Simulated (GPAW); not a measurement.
# Dielectric function and optical constants of Al

Aim: the dielectric function of Al, and the optical constants that follow from it.

Calculated with GPAW 26.7.0; DFT, LDA, plane-wave PAW (GPAW data sets), scalar-relativistic, RPA, optical limit.

## (1) The starting structure

It takes space group Fm-3m (No. 225, cubic). Conventional cell: a = 4.050 Å, b = 4.050 Å, c = 4.050 Å, α = 90.00°, β = 90.00°, γ = 90.00°. Nearest to Al lie 12 Al at 2.86 Å.

Coordinates:

```xyz
1
Lattice="0.0000 2.0248 2.0248 2.0248 0.0000 2.0248 2.0248 2.0248 0.0000" Properties=species:S:1:pos:R:3 pbc="T T T"
Al    0.0000    0.0000    0.0000
```

## (2) Bands for the response

At the fixed density, many empty bands are solved on the mesh of the response, since the spectrum sums over them.

This step: DFT, LDA, plane-wave PAW (GPAW data sets), scalar-relativistic, bands at fixed density (GPAW 26.7.0).

The input, nscf.py:

```python
from ase.dft.bandgap import bandgap
from gpaw import GPAW, FermiDirac

calc = GPAW('gs.gpw').fixed_density(kpts={'size': (15, 15, 15), 'gamma': True}, nbands=24, convergence={'bands': 18},
                                    occupations=FermiDirac(0.05), txt='nscf.txt')
print('gap (eV)', bandgap(calc, output=None)[0])
print('direct gap (eV)', bandgap(calc, direct=True, output=None)[0])
print('top band over the Fermi level (eV)', min(calc.get_eigenvalues(kpt=k)[17] for k in range(len(calc.get_ibz_k_points()))) - calc.get_fermi_level())
calc.write('full.gpw', mode='all')
```

Command:

```
OMP_NUM_THREADS=1 python nscf.py
```

Numbers of over 12 decimals in the logs are rounded to 6 here.

The log of the run:

```text
Diagonalizing LCAO Hamiltonian
Converting LCAO to pw mode
convergence criteria:
- Maximum integral of absolute [eigenst]ate change: 4e-08 eV^2 / valence electron
maximum number of iterations: 150

SCF iterations
|iter     |      energy | eigst |  dens |
|iter:   1||             | +3.93 |       |
|iter:   2||             | +2.08 |       |
|iter:   3||             | -0.62 |       |
|iter:   4||             | -2.51 |       |
|iter:   5||             | -4.66 |       |
|iter:   6||             | -6.13 |       |
|iter:   7||             | -7.06 |       |
|iter:   8||             | -7.91c|       |
SCF steps: 8
  __  _  _
 | _ |_)|_||  |
 |__||  | ||/\| - 26.7.0

Versions:
  Python: 3.12.14
  ASE:    3.29.0
  Numpy:  2.5.5
  Scipy:  1.18.1
  Libxc:  7.0.0

Input parameters:
  mode=PW(ecut=500.0),
  convergence={'bands': 18},
  gpts=array([15, 15, 15]),
  kpts=MonkhorstPack(size=(15, 15, 15), gamma=True),
  maxiter=150,
  nbands=24,
  occupations=Occupations(name='fermi-dirac', width=0.05, fixmagmom=False),
  parallel={},
  xc=XC(name='LDA')

--- standard output ---
gap (eV) 0.0
direct gap (eV) 0.0
top band over the Fermi level (eV) 42.252671
```

Wall time 17 s (1 thread of Arm Neoverse V1, shared host); peak memory 0.15 GiB.

## (3) Dielectric function, RPA

Local fields let the induced charge screen the field inside the cell, which as a rule lowers ε, most along directions where the density is uneven.

This step: DFT, LDA, plane-wave PAW (GPAW data sets), scalar-relativistic, RPA, optical limit (GPAW 26.7.0).

The input, df.py:

```python
from gpaw.response.df import DielectricFunction

df = DielectricFunction('full.gpw', frequencies={'type': 'nonlinear', 'domega0': 0.03, 'omega2': 8},
                        ecut=50,
                        eta=0.15,
                        nbands=18,
                        rate=0.05,
                        txt='df.txt')
for direction in ['x']:
    df.get_dielectric_function(xc='RPA', direction=direction, filename=f'df_{direction}.csv')
```

Command:

```
OMP_NUM_THREADS=1 python df.py
```

The log of the run:

```text
Using integrator: PointIntegrator
NonLinearFrequencyDescriptor(from 0.000 to 63.696 eV, 495 points)
Nonperiodic BCs:  [False False False]
Using integrator: PointIntegrator
NonLinearFrequencyDescriptor(from 0.000 to 63.696 eV, 495 points)
Nonperiodic BCs:  [False False False]
Using integrator: PointIntegrator

Calculating chi0 body with:
    Ground state adapter containing:
    Number of spins: 1
    Number of kpoints: 3375
    Number of irreducible kpoints: 120
    Number of completely occupied states: 1
    Number of partially occupied states: 3

    Linear response parametrization:
    q_c: [0.0, 0.0, 0.0]
    Number of frequency points: 495
    Planewave cutoff: 50.0
    Number of bands: 18
    Number of planewaves: 15
    Broadening (eta): 0.15

Integrating chi0 body.

Symmetries of q_c:
    Direct symmetries (Uq -> q): 48
    Indirect symmetries (TUq -> q): 0
In total 48 allowed symmetries.

120 groups of equivalent kpoints. 96.444444% reduction.

Integral kind: spectral function

Calculating chi0 optical extensions with:
    Ground state adapter containing:
    Number of spins: 1
    Number of kpoints: 3375
    Number of irreducible kpoints: 120
    Number of completely occupied states: 1
    Number of partially occupied states: 3

    Linear response parametrization:
    Number of frequency points: 495
    Planewave cutoff: 50.0
    Number of bands: 18
    Number of planewaves: 15
    Broadening (eta): 0.15
Integrating chi0 head and wings.

Symmetries of q_c:
    Direct symmetries (Uq -> q): 48
    Indirect symmetries (TUq -> q): 0
In total 48 allowed symmetries.

120 groups of equivalent kpoints. 96.444444% reduction.

Integral kind: spectral function wings

Calculating drude chi0 with:
    Number of frequency points:495
    Plasma frequency decay rate: 0.05 eV

    Ground state adapter containing:
    Number of spins: 1
    Number of kpoints: 3375
    Number of irreducible kpoints: 120
    Number of completely occupied states: 1
    Number of partially occupied states: 3

Symmetries of q_c:
    Direct symmetries (Uq -> q): 48
    Indirect symmetries (TUq -> q): 0
In total 48 allowed symmetries.

120 groups of equivalent kpoints. 96.444444% reduction.

Integral kind: intraband
Plasma frequency:
[[6.63+0.j 0.  +0.j 0.  +0.j]
 [0.  +0.j 6.63+0.j 0.  -0.j]
 [0.  +0.j 0.  -0.j 6.63+0.j]]
```

Run time: 4 s. Hardware: 1 thread; peak memory 0.16 GiB.

This step gave:

| Quantity | Value |
| --- | --- |
| centre of weight of the strongest loss peak in the window | 11.33 eV |

Some rows of df_x.csv (energy; Re and Im without local fields; Re and Im with them):

```text
0.000000, 17718.386955, 0.000000, 17715.392063, 0.000000
0.460735, -178.502049, 219.506508, -174.981822, 218.184820
0.943989, -48.978476, 30.021507, -49.848123, 29.857663
1.451455, -47.899671, 64.398885, -45.582968, 64.377960
1.984998, -25.308373, 8.031701, -25.280824, 7.891181
2.546682, -8.241860, 14.716186, -7.601483, 13.011991
3.138794, -14.300970, 3.298836, -14.322658, 3.447238
3.763875, -8.044564, 1.085344, -8.030655, 1.088272
4.424758, -4.191265, 1.118474, -4.253233, 0.993733
5.124608, -4.761134, 0.800556, -4.830355, 0.915094
5.866977, -2.796895, 0.265140, -2.794587, 0.266581
6.655862, -1.547041, 0.498538, -1.542015, 0.423127
7.495775, -1.447695, 0.184620, -1.452558, 0.200915
8.391833, -0.824755, 0.118044, -0.820284, 0.117821
9.349861, -0.575113, 0.149418, -0.573483, 0.183867
10.376517, -0.202611, 0.067643, -0.199815, 0.069011
11.479449, -0.014344, 0.109217, 0.007414, 0.129667
12.667487, 0.192615, 0.036943, 0.194273, 0.038455
13.950874, 0.322506, 0.032963, 0.321644, 0.038321
```

The Im ε, E ∥ x has structure finer than the step of the table below, so its rows give means over 0.5 eV, whole bins alone (the curve runs from 0.305 to 14.0 eV). Peaks (eV: height): 1.38: 71.0.

Sum at mesh points, not converged in k. Table of Im ε, E ∥ x by photon energy; means over each step:

photon energy (eV), Im ε, E ∥ x and a bar:
```
      1.0         34 ######################
      1.5         45 ##############################
      2.0          8 ######
      2.5         11 ########
      3.0          7 ####
      3.5          2 #
      4.0          1 #
      4.5          2 #
      5.0          2 #
      5.5          0 
      6.0          0 
      6.5          0 
      7.0          1 
      7.5          0 
      8.0          0 
      8.5          0 
      9.0          0 
      9.5          0 
     10.0          0 
     10.5          0 
     11.0          0 
     11.5          0 
     12.0          0 
     12.5          0 
     13.0          0 
     13.5          0
```

Values under 1 per cm are given as 1; sum at mesh points, not converged in k. Absorption coefficient, E ∥ x against photon energy:

photon energy (eV), log10 absorption coefficient, E ∥ x (1/cm) and a bar from the least value:
```
    0.492        5.9 ##########################
    1.010        5.8 #########################
    1.486        6.1 ##############################
    1.985        6.0 ############################
    2.508        5.9 ##########################
    3.018        6.1 ##############################
    3.510        6.1 #############################
    3.980        6.0 ############################
    4.516        6.0 ###########################
    4.981        6.1 ##############################
    5.515        6.0 #############################
    6.021        6.0 ############################
    6.494        5.9 ###########################
    6.985        6.0 ############################
    7.496        6.0 ###########################
    8.026        5.9 ##########################
    8.516        5.9 ##########################
    9.023        5.8 #########################
    9.483        5.8 #########################
   10.026        5.7 #######################
   10.519        5.6 #####################
   11.029        5.4 ###############
   11.479        5.5 #################
   12.023        4.9 #######
   12.504        4.8 #####
   13.000        4.6 
   13.512        4.9 ######
```

Sum at mesh points, not converged in k. The Im ε, E ∥ x by photon energy; read off at these points:

```csv
photon energy (eV),without local fields,with local fields
0.500,187,187
0.750,48.1,48.2
1.000,28.2,27.9
1.250,48.4,45.7
1.382,73.0,70.9
1.500,51.4,52.0
1.750,14.2,14.2
2.000,7.87,7.72
2.250,6.35,6.05
2.500,12.2,10.7
2.750,14.4,15.5
3.000,4.99,5.33
3.250,2.70,2.80
3.500,1.53,1.56
3.750,1.10,1.10
4.000,0.905,0.892
4.250,0.886,0.840
4.500,1.44,1.22
4.750,3.38,3.26
5.000,1.29,1.58
5.250,0.595,0.647
5.500,0.392,0.413
5.750,0.285,0.290
6.000,0.256,0.254
6.250,0.264,0.253
6.500,0.330,0.305
6.750,0.695,0.581
7.000,0.681,0.828
7.250,0.264,0.312
7.500,0.184,0.200
7.750,0.128,0.136
8.000,0.110,0.113
8.250,0.130,0.131
8.500,0.112,0.110
8.750,0.138,0.129
9.000,0.234,0.215
9.250,0.207,0.245
9.500,0.0990,0.113
9.750,0.0755,0.0793
10.000,0.0859,0.0902
10.250,0.0680,0.0703
10.500,0.0645,0.0653
10.750,0.0559,0.0547
11.000,0.0680,0.0635
11.250,0.112,0.100
11.500,0.103,0.124
11.750,0.0554,0.0634
12.000,0.0450,0.0477
12.250,0.0490,0.0518
12.500,0.0413,0.0437
12.750,0.0340,0.0349
13.000,0.0307,0.0299
13.250,0.0451,0.0402
13.500,0.0679,0.0653
13.750,0.0535,0.0662
```

Sum at mesh points, not converged in k. Reflectivity at normal incidence, E ∥ x against photon energy; read off at these points:

photon energy (eV), reflectivity at normal incidence, E ∥ x (%) and a bar:
```
     0.50       90.9 ##############################
     1.00       84.4 ###########################
     1.50       84.2 ###########################
     1.80       90.4 #############################
     2.00       89.2 #############################
     2.50       62.5 ###################
     3.00       87.1 ############################
     3.50       91.8 ##############################
     3.64       92.1 ##############################
     4.00       91.3 ##############################
     4.50       78.0 #########################
     5.00       81.5 ##########################
     5.50       91.0 ##############################
     5.77       92.1 ##############################
     6.00       91.5 ##############################
     6.50       85.0 ###########################
     7.00       66.4 #####################
     7.50       87.4 ############################
     7.91       90.2 #############################
     8.00       89.8 #############################
     8.50       86.7 ############################
     9.00       68.0 #####################
     9.50       81.2 ##########################
     9.68       83.6 ###########################
    10.00       78.1 #########################
    10.50       76.7 #########################
    11.00       57.5 ##################
    11.50       37.9 ###########
    12.00       27.2 #######
    12.50       17.2 ###
    13.00       11.1 #
    13.50        7.9
```

The loss function −Im 1/ε at q → 0, E ∥ x has structure finer than the step of the table below, so its rows give means over 0.5 eV, whole bins alone (the curve runs from 0.305 to 14.0 eV). Peaks (eV: height): 11.03: 14.0, 11.71: 12.7.

Sum at mesh points, not converged in k. Loss function −Im 1/ε at q → 0, E ∥ x against energy loss; means over each step:

```csv
energy loss (eV),"loss function −Im 1/ε at q → 0, E ∥ x"
1.0,0.0141
1.5,0.0110
2.0,0.0124
2.5,0.0427
3.0,0.0185
3.5,0.0152
4.0,0.0213
4.5,0.0856
5.0,0.0609
5.5,0.0318
6.0,0.0397
6.5,0.112
7.0,0.199
7.5,0.0924
8.0,0.112
8.5,0.210
9.0,0.624
9.5,0.475
10.0,0.852
10.5,2.19
11.0,10.2
11.5,9.39
12.0,5.39
12.5,1.50
13.0,0.523
13.5,0.612
```

At chosen wavelengths:

```csv
wavelength (nm),n,k,R (%),1/α
800,2.51,7.819,86.4,8.1 nm
532,0.87,3.674,79.4,12 nm
450,1.65,4.588,76.5,7.8 nm
405,0.54,3.994,88.2,8.1 nm
365,0.29,3.375,91.0,8.6 nm
308,0.17,2.542,91.2,9.6 nm
248,0.34,2.340,81.4,8.4 nm
```

In reflection the computed colour is faintly red: x = 0.332, y = 0.336, luminous reflectivity 82 %.

## (4) Outcome

```
centre of weight of the strongest loss peak in the window, first axis : 11.3 eV
```

At this level (LDA, RPA) Al is a metal. The mesh is too coarse to trust the carriers' weight, the reflectivity or the colour to better than tens of per cent. In reflection the computed colour is faintly red: x = 0.332, y = 0.336, luminous reflectivity 82 %. The carriers' damping of 0.05 eV is typed, not computed; it shapes the response at the lowest energies. GPAW's carrier term has the form −ωp²/(ω + i·rate)², which damps like twice the rate and fails at low energy, so the curves leave the lowest energies out. The sum runs over mesh points 0.18 Å⁻¹ apart with no interpolation, so peaks are partly noise of the mesh, and the Drude plasma energy, a sum over the Fermi surface, isn't converged.

[Machine, clock and banner lines and Python warnings are left out of the logs.]

[Logs are printed without paths, hosts, clocks, repeated set-up lines and the standing remarks that a program may print on its own settings, such as how far it seeks lower states.]

[Hosts, paths, dates, database ids (printed as entryN), source tags and the programs' standing remarks are cut or masked in the printed files.]
